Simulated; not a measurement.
## Zn (P6_3/mmc, 2 atoms in the cell): phonons and vibrational spectra

Wanted: phonon frequencies of Zn (P6_3/mmc, 2 atoms in the cell) and what follows from them.

Calculated with an electronic-structure code; DFT PBEsol, scalar-relativistic, plane waves, PAW; PAW set soft_1.

The database entry behind the starting cell differs from later determinations by our own check (about 0.3 % long), so it need not match the best structure at ambient conditions.

## 1. Starting point

Symmetry: P6_3/mmc, No. 194, hexagonal system. Conventional cell: a = 2.670 Å, b = 2.670 Å, c = 4.966 Å, α = 90.00°, β = 90.00°, γ = 120.00°. Nearest to Zn lie 12 Zn at 2.67 to 2.92 Å.

Structure file:

```cif
data_structure
_symmetry_space_group_name_H-M 'P 1'
_symmetry_Int_Tables_number 1
_cell_length_a 2.6700
_cell_length_b 2.6700
_cell_length_c 4.9660
_cell_angle_alpha 90.000
_cell_angle_beta 90.000
_cell_angle_gamma 120.000
_cell_volume 30.66
loop_
_atom_site_label
_atom_site_type_symbol
_atom_site_fract_x
_atom_site_fract_y
_atom_site_fract_z
_atom_site_occupancy
Zn1 Zn 0.33333 0.66667 0.25000 1
Zn2 Zn 0.66667 0.33333 0.75000 1
```

## 2. Bringing the structure to rest

Harmonic phonons are second derivatives at a point where the forces vanish, and they are wanted at zero stress, so atoms and cell are relaxed first.

Input file input.yaml:

```yaml
crystal:
  lattice:
    - [2.67, 0.0, 0.0]
    - [-1.335, 2.3122878281, 0.0]
    - [0.0, 0.0, 4.966]
  atoms:
    - { symbol: Zn, position: [0.3333333333, 0.6666666667, 0.25] }
    - { symbol: Zn, position: [0.6666666667, 0.3333333333, 0.75] }
kpoints:
  mp_grid: { grid: [21, 21, 10] }
hamiltonian:
  xc: pbesol
  pseudopotentials: { kind: paw, paw: { folder: soft_1 }, xc_functional: pbe }
scf:
  occupations: { method: gaussian, width: 0.1 }
output:
  forces: true
  stress: true
  eigenvalues: true
  write_density: true
  write_potential: true
  elf: true
  volumetric_format: npy
relax:
  adjacent_minimum: "off"
  f_tol: 0.005
  max_steps: 80
  cell: { stress_tol: 0.05 }
```

Run with:

```sh
$ dft run input.yaml --threads 8 --pin off --max-ram 15360MiB --backend cpu --events-out ev --progress --plain --runs-dir out
```

Numbers of over 12 decimals in the logs are rounded to 6 here.

What it wrote:

```text
Engine: dft, x86_64-unknown-linux-gnu
Pseudopotentials: kind: paw
Pseudopotential: Zn, paw, valence charge 12, recommended cutoff 420 eV (normal), soft_1/Zn.paw
Functional definition: PBEsol
  exchange = pbesol_x
  correlation = pbesol_c
Crystal: 2 atoms, lattice volume = 30.659 Å³
Basis set: ecut = 420 eV, 623 PW (Γ), exchange–correlation on 36×36×72 points (8 copies of the dense FFT grid, shifted against one another)
Bands: 16, of which v1, the nominal top of the filled ones, is band 12 counted from 1 (11 counted from 0)
Symmetry: 24 space group operations
Space group: P63/mmc (ITA 194), of the structure as read, at distance tolerance 3.1e-5 Å
k-points: 288 of 4410
Non-local potential: Zn, projectors of the file, l = 0: 2, l = 1: 2, l = 2: 3, l = 3: 1
PAW form: soft (Blöchl's): semilocal exchange-correlation on the pseudo side does not see the compensation charge
PAW frozen core: Zn, regenerated for the run's functional, and the local potential with it (the file was generated under x = pbe(κ = 0.804, μ = 0.219515), c = pbe(β = 0.066725))
PAW one-centre angular grid: Zn, 590 points (default); XC on 64 Gauss nodes
Initial density: superposition of atomic densities (chi_scale 0.1, normalization cell)
Initial wavefunctions: pseudopotential atomic-orbital guess
Functional: x = pbesol(κ = 0.804, μ = 0.123457), c = pbesol(β = 0.046)
SCF iter   1: F=—  HF=-6562.032830 eV  |F-HF|=—  |Δ(HF+E_count)|=         —  Δρ=6.05e-2  dr2=8.84e-1  ethr=3.10e-3  ⟨swp⟩=6.0  Hψ=27157  notcnv=0
preconditioner: auto → none  [metal: Δε(μ)=0.019 eV  Ē_g=12.246 eV  σ=0.100 eV  W_gap=0.11  n_scr=4 (ndim 8)  ℏωp=32.9 eV  f_vac=0.000  D(μ)=0.57/eV (n_scr^D=2)  sad-step TF]
SCF iter   2: F=—  HF=-6561.816982 eV  |F-HF|=—  |Δ(HF+E_count)|=   2.16e-1  Δρ=2.30e-2  dr2=8.22e-2  ethr=3.10e-3  ⟨swp⟩=2.0  Hψ=11323  notcnv=0  defer=10
SCF iter   3: F=—  HF=-6561.770010 eV  |F-HF|=—  |Δ(HF+E_count)|=   4.70e-2  Δρ=1.01e-2  dr2=2.34e-2  ethr=3.42e-4  ⟨swp⟩=2.0  Hψ=11085  notcnv=0  defer=10
SCF iter   4: F=—  HF=-6561.767662 eV  |F-HF|=—  |Δ(HF+E_count)|=   2.35e-3  Δρ=4.86e-3  dr2=2.18e-3  ethr=9.76e-5  ⟨swp⟩=2.2  Hψ=8158  notcnv=0  defer=10
SCF iter   5: F=—  HF=-6561.768435 eV  |F-HF|=—  |Δ(HF+E_count)|=   7.72e-4  Δρ=6.23e-4  dr2=3.98e-5  ethr=9.08e-6  ⟨swp⟩=2.0  Hψ=7845  notcnv=0  defer=10
SCF iter   6: F=—  HF=-6561.768441 eV  |F-HF|=—  |Δ(HF+E_count)|=   6.48e-6  Δρ=6.99e-5  dr2=5.47e-7  ethr=1.66e-7  ⟨swp⟩=2.0  Hψ=8012  notcnv=0  defer=10
SCF iter   7: F=-6561.768441 eV  HF=-6561.768441 eV  |F-HF|=6.01e-10  |Δ(HF+E_count)|=   7.37e-8  Δρ=3.63e-6  dr2=1.62e-9  ethr=4.17e-10  ⟨swp⟩=10.3  Hψ=35911  notcnv=0
SCF 1 converged in 7 iterations: F = -6561.768441 eV  dr2 = 1.62e-9
  greatest PAW one-centre occupation: 0.981 electrons in one spin orbital (limit 2), on the Zn atom at site 1 (counted from 0), in its partial waves of l = 2
relax step   1: F+E_penalty+E_count = -6561.76844114 eV  Δ(F+E_penalty+E_count) = +0.000e0 eV  max|allowed force component| = 5.551e-17 eV/Å  Δτ_max = 0.0000 Å  P = -5.846 GPa  Ω = 30.659 Å³  (7 SCF iters, dr2 threshold 1.00e-7 eV, accepted)
Crystal: 2 atoms, lattice volume = 28.891 Å³
Basis set: ecut = 420 eV, 563 PW (Γ), exchange–correlation on 36×36×72 points (8 copies of the dense FFT grid, shifted against one another)
Initial density: handed on by an earlier stage of this run
Initial wavefunctions: those handed on with the density
iter 1 solved again at ethr=3.20e-5 eV; its pass at ethr=3.10e-3 eV (dr2=7.67e-3 eV) is discarded
SCF iter   1: F=—  HF=-6561.814671 eV  |F-HF|=—  |Δ(HF+E_count)|=         —  Δρ=6.52e-3  dr2=8.03e-3  ethr=3.20e-5  ⟨swp⟩=1.0  Hψ=30139  notcnv=0
preconditioner: auto → none  [metal: Δε(μ)=0.012 eV  Ē_g=13.330 eV  σ=0.100 eV  W_gap=0.07  n_scr=4 (ndim 8)  ℏωp=33.8 eV  f_vac=0.000  D(μ)=0.55/eV (n_scr^D=2)]
SCF iter   2: F=—  HF=-6561.813223 eV  |F-HF|=—  |Δ(HF+E_count)|=   1.45e-3  Δρ=4.17e-3  dr2=2.05e-3  ethr=3.20e-5  ⟨swp⟩=2.0  Hψ=8980  notcnv=0
SCF iter   3: F=—  HF=-6561.812236 eV  |F-HF|=—  |Δ(HF+E_count)|=   9.87e-4  Δρ=6.59e-4  dr2=8.40e-5  ethr=8.55e-6  ⟨swp⟩=2.0  Hψ=8040  notcnv=0
SCF iter   4: F=—  HF=-6561.812271 eV  |F-HF|=—  |Δ(HF+E_count)|=   3.55e-5  Δρ=2.64e-4  dr2=7.01e-6  ethr=3.50e-7  ⟨swp⟩=2.0  Hψ=9238  notcnv=0
SCF iter   5: F=-6561.812276 eV  HF=-6561.812276 eV  |F-HF|=6.83e-8  |Δ(HF+E_count)|=   4.65e-6  Δρ=2.47e-5  dr2=7.22e-8  ethr=8.33e-10  ⟨swp⟩=8.1  Hψ=39237  notcnv=0
SCF 2 converged in 5 iterations: F = -6561.812276 eV  dr2 = 7.22e-8
relax step   2: F+E_penalty+E_count = -6561.81227603 eV  Δ(F+E_penalty+E_count) = -4.383e-2 eV  max|allowed force component| = 2.776e-16 eV/Å  Δτ_max = 0.0000 Å  P = -1.562 GPa  Ω = 28.891 Å³  energy of the carried Pulay correction = +1.247e-3 eV  (5 SCF iters, dr2 threshold 2.00e-7 eV, accepted)
Crystal: 2 atoms, lattice volume = 28.378 Å³
iter 1 solved again at ethr=4.54e-6 eV; its pass at ethr=3.10e-3 eV (dr2=1.09e-3 eV) is discarded
SCF iter   1: F=—  HF=-6561.817210 eV  |F-HF|=—  |Δ(HF+E_count)|=         —  Δρ=2.47e-3  dr2=1.13e-3  ethr=4.54e-6  ⟨swp⟩=2.3  Hψ=30881  notcnv=0
preconditioner: auto → none  [metal: Δε(μ)=0.072 eV  Ē_g=13.533 eV  σ=0.100 eV  W_gap=0.37  n_scr=4 (ndim 8)  ℏωp=34.1 eV  f_vac=0.000  D(μ)=0.38/eV (n_scr^D=2)]
SCF iter   2: F=—  HF=-6561.817009 eV  |F-HF|=—  |Δ(HF+E_count)|=   2.01e-4  Δρ=1.42e-3  dr2=2.63e-4  ethr=4.54e-6  ⟨swp⟩=2.0  Hψ=7876  notcnv=0
SCF iter   3: F=—  HF=-6561.816892 eV  |F-HF|=—  |Δ(HF+E_count)|=   1.18e-4  Δρ=3.21e-4  dr2=2.63e-5  ethr=1.09e-6  ⟨swp⟩=2.0  Hψ=7650  notcnv=0
SCF iter   4: F=—  HF=-6561.816895 eV  |F-HF|=—  |Δ(HF+E_count)|=   3.16e-6  Δρ=8.34e-5  dr2=7.41e-7  ethr=1.09e-7  ⟨swp⟩=2.6  Hψ=7974  notcnv=0
SCF iter   5: F=-6561.816896 eV  HF=-6561.816896 eV  |F-HF|=6.87e-9  |Δ(HF+E_count)|=   7.23e-7  Δρ=6.73e-6  dr2=5.53e-9  ethr=8.33e-10  ⟨swp⟩=10.6  Hψ=40631  notcnv=0
SCF 3 converged in 5 iterations: F = -6561.816896 eV  dr2 = 5.53e-9
relax step   3: F+E_penalty+E_count = -6561.81689558 eV  Δ(F+E_penalty+E_count) = -4.620e-3 eV  max|allowed force component| = 5.921e-16 eV/Å  Δτ_max = 0.0000 Å  P = +0.361 GPa  Ω = 28.378 Å³  energy of the carried Pulay correction = +1.640e-3 eV  (5 SCF iters, dr2 threshold 2.00e-7 eV, accepted)
[...]
relax step   4: F+E_penalty+E_count = -6561.81701131 eV  Δ(F+E_penalty+E_count) = -1.157e-4 eV  max|allowed force component| = 7.401e-17 eV/Å  Δτ_max = 0.0000 Å  P = -0.003 GPa  Ω = 28.597 Å³  energy of the carried Pulay correction = +1.481e-3 eV  (5 SCF iters, dr2 threshold 2.00e-7 eV, accepted)
[...]
relax step   5: F+E_penalty+E_count = -6561.81723202 eV  Δ(F+E_penalty+E_count) = -2.207e-4 eV  max|allowed force component| = 4.557e-16 eV/Å  Δτ_max = 0.0000 Å  P = -0.030 GPa  Ω = 28.556 Å³  energy of the carried Pulay correction = +1.508e-3 eV  (4 SCF iters, dr2 threshold 2.00e-7 eV, accepted)
Initial wavefunctions: pseudopotential atomic-orbital guess (no wavefunctions were taken with the density)
iter 1 solved again at ethr=1.16e-7 eV; its pass at ethr=3.10e-3 eV (dr2=2.80e-5 eV) is discarded
SCF iter   1: F=—  HF=-6561.815697 eV  |F-HF|=—  |Δ(HF+E_count)|=         —  Δρ=2.47e-4  dr2=6.01e-6  ethr=1.16e-7  ⟨swp⟩=3.0  Hψ=39898  notcnv=0
preconditioner: auto → none  [metal: Δε(μ)=0.046 eV  Ē_g=13.525 eV  σ=0.100 eV  W_gap=0.25  n_scr=4 (ndim 8)  ℏωp=34.0 eV  f_vac=0.000  D(μ)=0.35/eV (n_scr^D=2)]
SCF iter   2: F=—  HF=-6561.815696 eV  |F-HF|=—  |Δ(HF+E_count)|=   1.48e-6  Δρ=3.24e-4  dr2=1.30e-5  ethr=2.51e-8  ⟨swp⟩=2.0  Hψ=8047  notcnv=0
SCF iter   3: F=—  HF=-6561.815700 eV  |F-HF|=—  |Δ(HF+E_count)|=   4.16e-6  Δρ=2.23e-4  dr2=7.60e-6  ethr=2.51e-8  ⟨swp⟩=2.0  Hψ=8070  notcnv=0
SCF iter   4: F=—  HF=-6561.815696 eV  |F-HF|=—  |Δ(HF+E_count)|=   3.99e-6  Δρ=7.63e-6  dr2=6.26e-9  ethr=2.51e-8  ⟨swp⟩=2.0  Hψ=7818  notcnv=0
SCF iter   5: F=—  HF=-6561.815695 eV  |F-HF|=—  |Δ(HF+E_count)|=   7.53e-7  Δρ=9.55e-7  dr2=8.93e-11  ethr=2.61e-11  ⟨swp⟩=2.5  Hψ=8098  notcnv=0
SCF iter   6: F=-6561.815695 eV  HF=-6561.815695 eV  |F-HF|=1.82e-12  |Δ(HF+E_count)|=  9.09e-13  Δρ=2.66e-8  dr2=6.85e-14  ethr=1.00e-12  ⟨swp⟩=6.3  Hψ=22284  notcnv=0
SCF 6 converged in 6 iterations: F = -6561.815695 eV  dr2 = 6.85e-14
relax step   6: F+E_penalty+E_count = -6561.81569505 eV  Δ(F+E_penalty+E_count) = +1.537e-3 eV  max|allowed force component| = 4.557e-16 eV/Å  Δτ_max = 0.0000 Å  P = -0.035 GPa  Ω = 28.556 Å³  stress off target by 3.93e-2 GPa  SCF on the basis re-selected at this cell (its energy is not comparable with the rows above)  (6 SCF iters)
basis re-selected at this cell: Δ(F+E_penalty+E_count) = +1.537e-3 eV, ΔP = -0.005 GPa vs the last step (what re-selecting the basis moved, of the pressure what is left beyond the Pulay correction that the steps carried, after the strain that the cell walked since its last selection, with what the two solves' SCF thresholds leave and, on support functions, any second-order correction that the steps lacked; it is no m [...]
SCF converged after 6 iterations
Free energy (F): -6561.815695 eV
Harris-Foulkes:  -6561.815695 eV  (|F-HF|=1.82e-12)
Internal energy: -6561.813927 eV  (E = F + TS)
E sigma→0 (E₀):  -6561.814811 eV
Entropy (-TS):   -0.001768 eV (-0.884 meV/atom)
Fermi energy:    11.793077 eV
--- Per-component energies (eV) ---
  E_band       = 111.388535
  E_kinetic    = 296.875583
  E_local      = -3442.450446  (includes V_loc(G=0)·N_el)
  E_nonlocal   = 1634.931409
  E_hartree    = 1279.358649
  E_xc         = -157.028474
  E_vxc        = -104.701204  (∫ρ·V_xc dr)
  E_paw        = -3715.466524  (= ΣΔE_a)
  E_vpaw       = -831.983605  (= ΣTr[D̂ρ^β])
  E_aug_tail   = -0.000511  (compensation charges beyond the density's cutoff)
  E_ewald      = -2459.628323
  E_core_change = 1.594712  (= ΣΔE_core)
  E_smearing   = -0.001768  (= −TS)
  E_closure    = 0.000000  (closes the sum)
  Σ components = -6561.815695   (vs F -6561.815695, Δ=0.00e0)
--- Forces (eV/Å), atoms counted from 1 ---
  atom   1  Zn     0.00000000    -0.00000000     0.00000000
  atom   2  Zn    -0.00000000     0.00000000    -0.00000000
  max |Σ_I F_I| component: 1.85e-17 eV/Å
--- Stress (GPa, compression-positive) ---
       -0.039297       0.000000      -0.000000
       -0.000000      -0.039297      -0.000000
       -0.000000      -0.000000      -0.026678
  P = ⅓ Tr σ = -0.0351 GPa (-0.351 kbar)
--- Band table (eV; the first three rows and the last of 288) ---
  k-point 0: bands = [... 8 lower, 4.4328, 4.6455, 4.6455, 7.7105, 8.5714, 25.1433, 28.9239, 30.3894]
  k-point 1: bands = [... 8 lower, 4.4398, 4.6417, 4.6417, 6.8487, 9.5706, 24.0415, 30.0645, 30.4517]
  k-point 2: bands = [... 8 lower, 4.4594, 4.6303, 4.6303, 5.8158, 11.0230, 22.0933, 30.6358, 30.6358]
  k-point 287: bands = [... 8 lower, 4.6251, 4.6251, 12.8170, 12.8170, 13.6726, 13.6726, 14.3094, 14.3094]
--- Relaxed structure (5 steps of the walk, 5 accepted, 1 SCFs on fresh bases) ---
  F+E_penalty+E_count = -6561.81569505 eV   max|allowed force component| = 4.557e-16 eV/Å   (the final SCF, on the basis selected at the relaxed cell)
  cell:  # Å, volume = 28.5562 Å³
    - [2.591011, 0, 0.0]
    - [-1.295506, 2.243882, 0]
    - [0.0, 0, 4.911684]
  atoms:
    - { symbol: Zn, position: [0.333333, 0.666667, 0.25] }
    - { symbol: Zn, position: [0.666667, 0.333333, 0.75] }
```

Elapsed: 10 s, on 8 threads of Intel Xeon at 2.70GHz, shared host; peak memory 0.52 GiB.

The steps of the relaxation:

| step | energy less that of the first step (eV) | largest force component (eV/Å) | pressure (GPa) | volume (Å³) |
| --- | --- | --- | --- | --- |
| 1 | 0.0000 | 0.0000 | -5.85 | 30.66 |
| 2 | -0.0438 | 0.0000 | -1.56 | 28.89 |
| 3 | -0.0485 | 0.0000 | 0.36 | 28.38 |
| 4 | -0.0486 | 0.0000 | 0.00 | 28.60 |
| 5 | -0.0488 | 0.0000 | -0.03 | 28.56 |
| 6* | -0.0473 | 0.0000 | -0.04 | 28.56 |

Relaxation steps marked * repeat the geometry before them on a plane-wave basis chosen anew for their cell, so energy and pressure can jump there.

The run keeps the 24 symmetry operations that it works with, so distortions that break them were not tested.

```
conventional cell, symmetrised  before  after  change
                         a (Å)   2.670  2.591  -3.0 %
                         b (Å)   2.670  2.591  -3.0 %
                         c (Å)   4.966  4.912  -1.1 %
              volume (Å³/atom)   15.33  14.28  -6.9 %
```

The relaxed structure:

```xyz
2
Lattice="2.5910 0.0000 0.0000 -1.2955 2.2439 0.0000 0.0000 0.0000 4.9117" Properties=species:S:1:pos:R:3 pbc="T T T"
Zn    0.0000    1.4959    1.2279
Zn    1.2955    0.7480    3.6838
```

Numbers from this step:

| Item | Value |
| --- | --- |
| pressure | -0.03509 GPa |
| volume per atom | 14.28 Å³ |
| gap on the k-mesh | 0 eV |

Valence density in the ac plane at fractional y = 0.333, with atoms of Zn within 0.2 Å of it. It is the smooth field of the valence electrons, not physical close to the nuclei.

Values in e/Å³, 24 rows by 13 columns, each cell a mean:
```
 0  0  0  0  0  0  0  0  0  0  0  0  0
 0  0  0  0  0  0  0  0  1  1  1  0  0
 0  0  0  0  0  0  1  1  2  2  1  1  0
 0  0  0  0  0  1  1  4  7  8  5  2  1
 1  0  0  0  0  1  2  9 22 25 13  4  1
 1  0  0  0  0  1  3 13 33 37 19  5  1
 1  0  0  0  0  1  3 10 23 26 13  4  1
 0  0  0  0  0  1  1  4  8  9  5  2  1
 0  0  0  0  0  0  1  1  2  2  1  1  0
 0  0  0  0  0  0  0  1  1  1  1  0  0
 0  0  0  0  0  0  0  0  0  0  0  0  0
 0  0  0  0  0  0  0  0  0  0  0  0  0
 0  0  0  0  0  0  0  0  0  0  0  0  0
 0  0  0  0  0  0  0  0  0  0  0  0  0
 0  0  0  0  0  0  0  0  0  0  0  0  0
 0  1  1  1  0  0  0  0  0  0  0  0  0
 1  1  1  1  1  0  0  0  0  0  0  0  0
 1  1  1  1  1  0  0  0  0  0  0  0  0
 1  1  1  1  1  0  0  0  0  0  0  0  0
 0  1  1  1  0  0  0  0  0  0  0  0  0
 0  0  0  0  0  0  0  0  0  0  0  0  0
 0  0  0  0  0  0  0  0  0  0  0  0  0
 0  0  0  0  0  0  0  0  0  0  0  0  0
 0  0  0  0  0  0  0  0  0  0  0  0  0
```
Columns run along a (2.6 Å), rows up along c (4.9 Å). Atoms in or near the plane, at fractional coordinates: Zn at (0.67, 0.75).

Electrostatic potential energy in the ac plane at fractional y = 0.333, with atoms of Zn within 0.2 Å of it. With pseudopotentials it is smooth inside the atoms' cores, unlike the true potential.

Ten even steps from '_' (-55 eV) to '@' (13 eV):
```
@@@@@@@@@@@@@@@@@@@@@@@@@@
@@@@@@@@@@@@%%####**##%%@@
@@@@@@@@@@%%**++======**%%
%%@@@@@@@@##==::....::==**
##@@@@@@%%++--________::++
##@@@@@@%%++::________..==
##@@@@@@%%++::________..==
%%@@@@@@%%**--..____..--++
@@@@@@@@@@##++--::::--++##
@@@@@@@@@@@@##**++++**##%%
@@@@@@@@@@@@@@%%%%%%%%@@@@
@@@@@@@@@@@@@@@@@@@@@@@@@@
@@@@@@@@@@@@@@@@@@@@@@@@@@
@@@@@@@@@@@@@@@@@@@@@@@@@@
@@@@@@@@@@@@@@@@@@@@@@@@@@
@@%%%%%%%%@@@@@@@@@@@@@@@@
%%##****##%%@@@@@@@@@@@@@@
##**++****%%@@@@@@@@@@@@%%
##**++++**%%@@@@@@@@@@@@%%
##******##%%@@@@@@@@@@@@@@
%%######%%@@@@@@@@@@@@@@@@
@@@@%%%%@@@@@@@@@@@@@@@@@@
@@@@@@@@@@@@@@@@@@@@@@@@@@
@@@@@@@@@@@@@@@@@@@@@@@@@@
@@@@@@@@@@@@@@@@@@@@@@@@@@
```
Columns run along a (2.6 Å; values clipped at the 3rd and 97th percentile), rows up along c (4.9 Å). Atoms in or near the plane, at fractional coordinates: Zn at (0.67, 0.75).

ELF in the ac plane at fractional y = 0.333, with atoms of Zn within 0.2 Å of it. It is the smooth field of the valence electrons, not physical close to the nuclei.

Ten even steps from '0' (0.00) to '9' (0.46):
```
5555544333334
4566543333334
4576443211233
4576432000013
4576431000002
4576420000002
4576420000002
4576431000012
4576433100123
4566543332334
4555543333334
5555554433444
5444555555555
4444456666665
4444456788765
4434446789865
4333345799864
4333345799864
4323345799854
4333345799864
4333445799864
4444456788865
4444456777765
5444455666655
5555555444445
```
Columns run along a (2.6 Å), rows up along c (4.9 Å). Atoms in or near the plane, at fractional coordinates: Zn at (0.67, 0.75).

In this step the volume went from 15.33 to 14.28 Å³/atom.

## 3. Relaxing to small forces for the phonons

Phonons need a cell at rest on their own settings, so the relaxation is repeated with tight tolerances on forces and stress on the k mesh and occupations of the first response run.

Input file input.yaml:

```yaml
crystal:
  lattice:
    - [2.5910112996, 0.0, 0.0]
    - [-1.2955056498, 2.2438816069, 0.0]
    - [0.0, 0.0, 4.9116844426]
  atoms:
    - { symbol: Zn, position: [0.3333333333, 0.6666666667, 0.25] }
    - { symbol: Zn, position: [0.6666666667, 0.3333333333, 0.75] }
kpoints:
  mp_grid: { grid: [24, 24, 10] }
hamiltonian:
  xc: pbesol
  pseudopotentials: { kind: paw, paw: { folder: soft_1 }, xc_functional: pbe }
scf:
  occupations: { method: methfessel_paxton, width: 0.2 }
output:
  forces: true
  stress: true
  eigenvalues: true
relax:
  adjacent_minimum: "off"
  f_tol: 0.001
  max_steps: 60
  cell: { stress_tol: 0.01 }
```

What it wrote:

```text
[...]
Crystal: 2 atoms, lattice volume = 28.556 Å³
Basis set: ecut = 420 eV, 563 PW (Γ), exchange–correlation on 36×36×72 points (8 copies of the dense FFT grid, shifted against one another)
Bands: 16, of which v1, the nominal top of the filled ones, is band 12 counted from 1 (11 counted from 0)
Symmetry: 24 space group operations
[...]
k-points: 366 of 5760
[...]
k-point 365: bands = [... 8 lower, 4.6728, 4.6728, 12.8180, 12.8180, 13.6969, 13.6969, 14.3145, 14.3145]
--- Relaxed structure (5 steps of the walk, 5 accepted, 1 SCFs on fresh bases) ---
[...]
cell:  # Å, volume = 28.4759 Å³
    - [2.595867, 0, 2.235181835528387e-19]
    - [-1.297933, 2.248087, -1.1175909177643554e-19]
    - [4.2371516672870747e-19, 0, 4.879581]
  atoms:
    - { symbol: Zn, position: [0.333333, 0.666667, 0.25] }
    - { symbol: Zn, position: [0.666667, 0.333333, 0.75] }
[key lines of the parts left out:]
SCF converged after 6 iterations
Free energy (F): -6561.815518 eV
Fermi energy:    11.764630 eV
P = ⅓ Tr σ = -0.0003 GPa (-0.003 kbar)
```

It took 11 s on 8 threads; peak memory 0.54 GiB.

Relaxation path:

| step | energy less that of the first step (eV) | largest force component (eV/Å) | pressure (GPa) | volume (Å³) |
| --- | --- | --- | --- | --- |
| 1 | 0.0000 | 0.0000 | -0.01 | 28.56 |
| 2 | -0.0002 | 0.0000 | 0.04 | 28.51 |
| 3 | -0.0003 | 0.0000 | -0.18 | 28.52 |
| 4 | -0.0004 | 0.0000 | 0.09 | 28.44 |
| 5 | -0.0004 | 0.0000 | 0.00 | 28.48 |
| 6* | -0.0003 | 0.0000 | 0.00 | 28.48 |

Relaxation steps marked * repeat the geometry before them on a plane-wave basis chosen anew for their cell, so energy and pressure can jump there.

Forces are held to the 24 operations that the run works with; a distortion that breaks them can't arise in this run.

```
conventional cell, symmetrised  before  after  change
                         a (Å)   2.591  2.596  +0.2 %
                         b (Å)   2.591  2.596  +0.2 %
                         c (Å)   4.912  4.880  -0.7 %
              volume (Å³/atom)   14.28  14.24  -0.3 %
```

Final coordinates:

```xyz
2
Lattice="2.5959 0.0000 0.0000 -1.2979 2.2481 0.0000 0.0000 0.0000 4.8796" Properties=species:S:1:pos:R:3 pbc="T T T"
Zn    0.0000    1.4987    1.2199
Zn    1.2979    0.7494    3.6597
```

Numbers from this step:

```yaml
pressure: -3.18e-4 GPa
volume_per_atom: 14.24 Å³
```

The forces vanish by symmetry and the pressure is 0.000 GPa, within the tolerances set. The cell now holds 14.24 Å³/atom.

(Part 1 of 2 ends here.)

[Logs are printed without paths, hosts, clocks, repeated set-up lines and the standing remarks that a program may print on its own settings, such as how far it seeks lower states.]

[Hosts, paths, dates, database ids (printed as entryN), source tags and the programs' standing remarks are cut or masked in the printed files.]
